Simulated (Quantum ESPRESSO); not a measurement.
# Collinear magnetic orders of Dy2SO2 with Quantum ESPRESSO, part 2 of 2

Does Dy2SO2 prefer parallel or opposed moments, or none?

Quantum ESPRESSO 7.5; PBE with U = 6 eV on Dy f (atomic projectors); plane waves with SSSP 1.3 efficiency PBE potentials, no spin-orbit coupling.

So far, absolute magnetization (μB): step 2 (start 1: ferro ++) 10.1.

**3. Run 2 (antiferro +−)**

Contents of pw.in:

```
&CONTROL
  calculation = 'scf'
  prefix = 'pwscf'
  outdir = './tmp'
  pseudo_dir = './pseudo'
  disk_io = 'nowf'
  tprnfor = .true.
  tstress = .true.
/
&SYSTEM
  ibrav = 0
  celldm(1) = 8
  nat = 5
  ntyp = 4
  ecutwfc = 55
  ecutrho = 440
  nbnd = 39
  occupations = 'smearing'
  smearing = 'fd'
  degauss = 0.00367493
  nspin = 2
  starting_magnetization(1) = 0.25
  starting_magnetization(2) = -0.25
  starting_magnetization(3) = 0
  starting_magnetization(4) = 0
/
&ELECTRONS
  conv_thr = 1d-08
  electron_maxstep = 150
  mixing_beta = 0.3
/
ATOMIC_SPECIES
Dy1   162.5000 Dy.paw.z_20.atompaw.wentzcovitch.v1.2.upf
Dy2   162.5000 Dy.paw.z_20.atompaw.wentzcovitch.v1.2.upf
S      32.0600 s_pbe_v1.4.uspp.F.UPF
O      15.9990 O.pbe-n-kjpaw_psl.0.1.UPF
CELL_PARAMETERS alat
   0.8940447449639    0.0000000000000    0.0000000000000
  -0.4470223724938    0.7742654612589    0.0000000000000
   0.0000000000000    0.0000000000000    1.5550903516721
ATOMIC_POSITIONS crystal
Dy1     0.6666666700    0.3333333300    0.7169384800
Dy2     0.3333333300    0.6666666700    0.2830615200
S       0.0000000000    0.0000000000    0.0000000000
O       0.6666666700    0.3333333300    0.3709207900
O       0.3333333300    0.6666666700    0.6290792100
K_POINTS automatic
6 6 6 0 0 0
HUBBARD {atomic}
U Dy1-4f 6.0000
U Dy2-4f 6.0000
```

On the command line:

```console
$ OMP_NUM_THREADS=1 mpirun -n 4 pw.x -nk 4 -in pw.in > pw.out
```

What it wrote:

```text
[banner, memory and clock lines left out]
Program PWSCF v.7.5 starts

     file Dy.paw.z_20.atompaw.wentzcovitch.v1.2.upf: wavefunction(s)  6S 0P 5D 0D 4F 0F renormalized
     file Dy.paw.z_20.atompaw.wentzcovitch.v1.2.upf: wavefunction(s)  6S 0P 5D 0D 4F 0F renormalized
     file O.pbe-n-kjpaw_psl.0.1.UPF: wavefunction(s)  2P renormalized
     Message from routine setup:
     using ibrav=0 with symmetry is DISCOURAGED, use correct ibrav instead

     bravais-lattice index     =            0
     lattice parameter (alat)  =       8.0000  a.u.
     unit-cell volume          =     551.1562 (a.u.)^3
     number of atoms/cell      =            5
     number of atomic types    =            4
     number of electrons       =        58.00
     number of Kohn-Sham states=           39
     kinetic-energy cutoff     =      55.0000  Ry
     charge density cutoff     =     440.0000  Ry
     scf convergence threshold =      1.0E-08
     mixing beta               =       0.3000
     number of iterations used =            8  plain     mixing
     Exchange-correlation= SLA  PW   PBX  PBC
                           (   1   4   3   4   0   0   0)
     Hubbard projectors: atomic
     Hubbard parameters of DFT+U (Dudarev formulation) in eV:
     U(Dy1-4f) =  6.0000
     U(Dy2-4f) =  6.0000

     Internal variables: lda_plus_u =T, lda_plus_u_kind = 0

     Internal variables: orbital_resolved =F, hub_pot_fix =F, apply_U = F

     celldm(1)=   8.000000  celldm(2)=   0.000000  celldm(3)=   0.000000
     celldm(4)=   0.000000  celldm(5)=   0.000000  celldm(6)=   0.000000

     crystal axes: (cart. coord. in units of alat)
               a(1) = (   0.894045   0.000000   0.000000 )
               a(2) = (  -0.447022   0.774265   0.000000 )
               a(3) = (   0.000000   0.000000   1.555090 )

     reciprocal axes: (cart. coord. in units 2 pi/alat)
               b(1) = (  1.118512  0.645773 -0.000000 )
               b(2) = (  0.000000  1.291547  0.000000 )
               b(3) = (  0.000000 -0.000000  0.643049 )

     PseudoPot. # 1 for Dy read from file:
     Dy.paw.z_20.atompaw.wentzcovitch.v1.2.upf
     Pseudo is Projector augmented-wave + core cor, Zval = 20.0

     PseudoPot. # 2 for Dy read from file:
     Dy.paw.z_20.atompaw.wentzcovitch.v1.2.upf
     Pseudo is Projector augmented-wave + core cor, Zval = 20.0

     PseudoPot. # 3 for S  read from file:
     s_pbe_v1.4.uspp.F.UPF
     Pseudo is Ultrasoft + core correction, Zval =  6.0

     PseudoPot. # 4 for O  read from file:
     O.pbe-n-kjpaw_psl.0.1.UPF
     Pseudo is Projector augmented-wave + core cor, Zval =  6.0

     atomic species   valence    mass     pseudopotential
     Dy1              20.00   162.50000     Dy( 1.00)
     Dy2              20.00   162.50000     Dy( 1.00)
     S                 6.00    32.06000     S ( 1.00)
     O                 6.00    15.99900     O ( 1.00)

     Starting magnetic structure
     atomic species   magnetization
     Dy1             0.250
     Dy2            -0.250
     S               0.000
     O               0.000

      6 Sym. Ops. (no inversion) found

   Cartesian axes

     site n.     atom                  positions (alat units)
         1        Dy1    tau(   1) = (   0.4470224   0.2580885   1.1149041  )
         2        Dy2    tau(   2) = (  -0.0000000   0.5161770   0.4401862  )
         3        S      tau(   3) = (   0.0000000   0.0000000   0.0000000  )
         4        O      tau(   4) = (   0.4470224   0.2580885   0.5768153  )
         5        O      tau(   5) = (  -0.0000000   0.5161770   0.9782750  )

     number of k points=    34  Fermi-Dirac smearing, width (Ry)=  0.0037
                       cart. coord. in units 2pi/alat
        k(    1) = (   0.0000000   0.0000000   0.0000000), wk =   0.0046296
        k(    2) = (   0.0000000   0.0000000   0.1071749), wk =   0.0092593
        k(    3) = (   0.0000000   0.0000000   0.2143498), wk =   0.0092593
        k(    4) = (   0.0000000   0.0000000  -0.3215247), wk =   0.0046296
        k(    5) = (   0.0000000   0.2152578   0.0000000), wk =   0.0277778
        [... 29 further k-points ...]

     Dense  grid:    85865 G-vectors     FFT dimensions: (  48,  48,  90)

     Smooth grid:    30431 G-vectors     FFT dimensions: (  36,  36,  60)

     Generating pointlists ...
     new r_m :   0.2203 (alat units)  1.7620 (a.u.) for type    1
     new r_m :   0.2203 (alat units)  1.7620 (a.u.) for type    2
     new r_m :   0.2798 (alat units)  2.2387 (a.u.) for type    3
     new r_m :   0.2203 (alat units)  1.7620 (a.u.) for type    4

     Initial potential from superposition of free atoms

     starting charge      57.9923, renormalised to      58.0000

     STARTING HUBBARD OCCUPATIONS:

     =================== HUBBARD OCCUPATIONS ===================
     ------------------------ ATOM    1 ------------------------
     Tr[ns(  1)] (up, down, total) =   7.00000  2.00000  9.00000
     Atomic magnetic moment for atom   1 =   5.00000
     [... lines left out ...]
     ------------------------ ATOM    2 ------------------------
     Tr[ns(  2)] (up, down, total) =   2.00000  7.00000  9.00000
     Atomic magnetic moment for atom   2 =  -5.00000
     [... lines left out ...]
     Number of occupied Hubbard levels =   18.0000

     Atomic wfc used for Hubbard projectors are NOT orthogonalized

     Starting wfcs are   76 randomized atomic wfcs
     Checking if some PAW data can be deallocated...

     Self-consistent Calculation

     iteration #  1     ecut=    55.00 Ry     beta= 0.30
     Davidson diagonalization with overlap
     ethr =  1.00E-02,  avg # of iterations =  2.1

     =================== HUBBARD OCCUPATIONS ===================
     ------------------------ ATOM    1 ------------------------
     Tr[ns(  1)] (up, down, total) =   7.00169  3.89868 10.90037
     Atomic magnetic moment for atom   1 =   3.10301
     [... lines left out ...]
     ------------------------ ATOM    2 ------------------------
     Tr[ns(  2)] (up, down, total) =   0.20281  7.00123  7.20404
     Atomic magnetic moment for atom   2 =  -6.79841
     [... lines left out ...]
     Number of occupied Hubbard levels =   18.1044

     total energy              =   -1658.63459255 Ry
     estimated scf accuracy    <       6.90120328 Ry

     total magnetization       =    -3.74 Bohr mag/cell
     absolute magnetization    =    10.24 Bohr mag/cell

     iteration #  2     ecut=    55.00 Ry     beta= 0.30
     Davidson diagonalization with overlap
     ethr =  1.00E-02,  avg # of iterations =  6.2

     total energy              =   -1658.00340363 Ry
     estimated scf accuracy    <     143.41793191 Ry

     total magnetization       =    -1.58 Bohr mag/cell
     absolute magnetization    =     2.01 Bohr mag/cell

     [... further iterations left out ...]

     iteration # 60     ecut=    55.00 Ry     beta= 0.30
     Davidson diagonalization with overlap
     ethr =  5.93E-11,  avg # of iterations =  6.0

     total energy              =   -1662.64563570 Ry
     estimated scf accuracy    <       0.00000001 Ry

     total magnetization       =     0.00 Bohr mag/cell
     absolute magnetization    =    10.08 Bohr mag/cell

     iteration # 61     ecut=    55.00 Ry     beta= 0.30
     Davidson diagonalization with overlap
     ethr =  2.24E-11,  avg # of iterations =  4.8

     Magnetic moment per site  (integrated on atomic sphere of radius R)
     atom   1 (R=0.220)  charge= 15.8685  magn=  4.9255
     atom   2 (R=0.220)  charge= 15.8870  magn= -4.8776
     atom   3 (R=0.280)  charge=  5.3755  magn= -0.0242
     atom   4 (R=0.220)  charge=  6.1061  magn= -0.0079
     atom   5 (R=0.220)  charge=  6.1082  magn= -0.0245

     End of self-consistent calculation

     =================== HUBBARD OCCUPATIONS ===================
     ------------------------ ATOM    1 ------------------------
     Tr[ns(  1)] (up, down, total) =   7.00252  2.04832  9.05084
     Atomic magnetic moment for atom   1 =   4.95419
     [... lines left out ...]
     ------------------------ ATOM    2 ------------------------
     Tr[ns(  2)] (up, down, total) =   2.10112  7.00219  9.10330
     Atomic magnetic moment for atom   2 =  -4.90107
     [... lines left out ...]
     Number of occupied Hubbard levels =   18.1541

     [... lines left out ...]
     the Fermi energy is    12.0577 ev

!    total energy              =   -1662.64563626 Ry
     estimated scf accuracy    <          4.7E-09 Ry
     smearing contrib. (-TS)   =      -0.00483181 Ry
     internal energy E=F+TS    =   -1662.64080445 Ry

     The total energy is F=E-TS. E is the sum of the following terms:
     one-electron contribution =    -359.29531927 Ry
     hartree contribution      =     211.93046886 Ry
     xc contribution           =     -79.79235777 Ry
     ewald contribution        =    -457.14881917 Ry
     Hubbard energy            =       0.12790924 Ry
     one-center paw contrib.   =    -978.46268635 Ry

     total magnetization       =     0.00 Bohr mag/cell
     absolute magnetization    =    10.08 Bohr mag/cell

     convergence has been achieved in  61 iterations

     Forces acting on atoms (cartesian axes, Ry/au):

     atom    1 type  1   force =     0.00000000    0.00000000    0.02248314
     atom    2 type  2   force =     0.00000000    0.00000000   -0.01754596
     atom    3 type  3   force =     0.00000000    0.00000000   -0.00282086
     atom    4 type  4   force =     0.00000000    0.00000000   -0.00278536
     atom    5 type  4   force =     0.00000000    0.00000000    0.00066904

     Total force =     0.028801     Total SCF correction =     0.000070

     Computing stress (Cartesian axis) and pressure

          total   stress  (Ry/bohr**3)                   (kbar)     P=       60.65
   0.00041768   0.00000000   0.00000000           61.44        0.00        0.00
   0.00000000   0.00041768   0.00000000            0.00       61.44        0.00
   0.00000000   0.00000000   0.00040160            0.00        0.00       59.08
```

It took 5.5 min on 4 MPI ranks of Intel Xeon 6975P-C (Granite Rapids), shared host; peak memory 1.5 GiB.

Spin moment in the atom's sphere by atom:

```
atom  spin moment in the atom's sphere (μB)
 Dy1                                   4.93
 Dy2                                  -4.88
  S3                                  -0.02
  O4                                  -0.01
  O5                                  -0.02
```

Numbers from this step:

| Quantity | Value |
| --- | --- |
| smearing term TS | 0.06574 eV |
| pressure | 6.065 GPa |
| magnetization | 0 μB |
| absolute magnetization | 10.08 μB |
| final state | antiferromagnetic |

**4. Start 3: no spin polarisation**

Contents of pw.in:

```
&CONTROL
  calculation = 'scf'
  prefix = 'pwscf'
  outdir = './tmp'
  pseudo_dir = './pseudo'
  disk_io = 'nowf'
  tprnfor = .true.
  tstress = .true.
/
&SYSTEM
  ibrav = 0
  celldm(1) = 8
  nat = 5
  ntyp = 3
  ecutwfc = 55
  ecutrho = 440
  nbnd = 39
  occupations = 'smearing'
  smearing = 'fd'
  degauss = 0.00367493
/
&ELECTRONS
  conv_thr = 1d-08
  electron_maxstep = 150
  mixing_beta = 0.3
/
ATOMIC_SPECIES
Dy    162.5000 Dy.paw.z_20.atompaw.wentzcovitch.v1.2.upf
S      32.0600 s_pbe_v1.4.uspp.F.UPF
O      15.9990 O.pbe-n-kjpaw_psl.0.1.UPF
CELL_PARAMETERS alat
   0.8940447449639    0.0000000000000    0.0000000000000
  -0.4470223724938    0.7742654612589    0.0000000000000
   0.0000000000000    0.0000000000000    1.5550903516721
ATOMIC_POSITIONS crystal
Dy      0.6666666700    0.3333333300    0.7169384800
Dy      0.3333333300    0.6666666700    0.2830615200
S       0.0000000000    0.0000000000    0.0000000000
O       0.6666666700    0.3333333300    0.3709207900
O       0.3333333300    0.6666666700    0.6290792100
K_POINTS automatic
6 6 6 0 0 0
HUBBARD {atomic}
U Dy-4f 6.0000
```

What it wrote:

```text
     [... lines left out ...]
Program PWSCF v.7.5 starts
     [... lines left out ...]
     number of atoms/cell      =            5
     [... lines left out ...]
     number of electrons       =        58.00
     number of Kohn-Sham states=           39
     kinetic-energy cutoff     =      55.0000  Ry
     charge density cutoff     =     440.0000  Ry
     scf convergence threshold =      1.0E-08
     [... lines left out ...]
     12 Sym. Ops., with inversion, found
     [... lines left out ...]
     number of k points=    34  Fermi-Dirac smearing, width (Ry)=  0.0037
     [... lines left out ...]
     iteration # 46     ecut=    55.00 Ry     beta= 0.30
     [... lines left out ...]
     Tr[ns(  1)] =   9.42677
     [... lines left out ...]
     Tr[ns(  2)] =   9.42677
     [... lines left out ...]
     the Fermi energy is    11.1425 ev
!    total energy              =   -1661.74779085 Ry
     estimated scf accuracy    <          1.2E-09 Ry
     smearing contrib. (-TS)   =      -0.00665414 Ry
     [... lines left out ...]
     convergence has been achieved in  46 iterations
     [... lines left out ...]
     Total force =     0.027016     Total SCF correction =     0.000109
     [... lines left out ...]
          total   stress  (Ry/bohr**3)                   (kbar)     P=       73.84
     [... lines left out ...]
```

Run time: 1.9 min. Hardware: 4 MPI ranks; peak memory 1.3 GiB; 7.6 min of CPU time.

This step gave:

* smearing term TS: 0.09053 eV
* pressure: 7.384 GPa
* final state: non-magnetic (no spin polarisation)

**5. Energies of the orders**

An order is kept where moments of 0.15 μB or more survive with the typed signs; meshes match where a doubled cell samples the same k points as the first cell.

Orders:

```
               start        final state  typed order kept  energy over the lowest (meV a seeded atom)  largest site moment (μB)  net moment (μB a cell of the first run)  mesh matched  CPU time (s)
            ferro ++      ferromagnetic               yes                                           0                     4.925                                       10           yes         469.8
        antiferro +-  antiferromagnetic               yes                                       729.8                     4.926                                        0           yes          1328
no spin polarisation       non-magnetic                 -                                        6838                         0                                        0           yes         456.2
```

**6. Fillings of the first corrected shells**

```
       start  type  spin                         occupation numbers
    ferro ++    Dy    up  1.000 1.000 1.000 1.000 1.001 1.001 1.001
    ferro ++    Dy  down  0.008 0.008 0.011 0.011 0.012 0.999 1.000
    ferro ++    Dy    up  1.000 1.000 1.000 1.000 1.001 1.001 1.001
    ferro ++    Dy  down  0.008 0.008 0.011 0.011 0.012 0.999 1.000
antiferro +-   Dy1    up  1.000 1.000 1.000 1.000 1.001 1.001 1.001
antiferro +-   Dy1  down  0.008 0.008 0.011 0.011 0.012 0.999 1.000
antiferro +-   Dy2    up  0.007 0.008 0.009 0.009 0.536 0.536 0.996
antiferro +-   Dy2  down  0.999 1.000 1.000 1.000 1.001 1.001 1.001
```

**7. Outcome**

| Quantity | Value |
| --- | --- |
| moments, largest by run | 4.92, 4.93, 0 μB |
| spread of the energies of the runs with moments | 730 meV a seeded atom |

Under a U these runs seem to end in unlike orbital states: the fillings of their corrected shells differ, or their energies lie too far apart for exchange alone. The differences are then no exchange energies, and the ranking says little of the magnetic order. Seeding all runs from one set of occupation matrices is the usual remedy. Open 4f shells have many stationary orbital fillings, so the state need not be the lowest, and spin-only moments miss the orbital part.

[Logs and program files are shortened in this print: banners, set-up blocks, solver, clock and traceback lines can be left out without a mark of their own.]

[Logs are printed without paths, hosts, clocks, repeated set-up lines and the standing remarks that a program may print on its own settings, such as how far it seeks lower states.]

[Hosts, paths, dates, database ids (printed as entryN), source tags and the programs' standing remarks are cut or masked in the printed files.]

[Where a cell is said to come from a database of computed structures, the database is the Materials Project.]
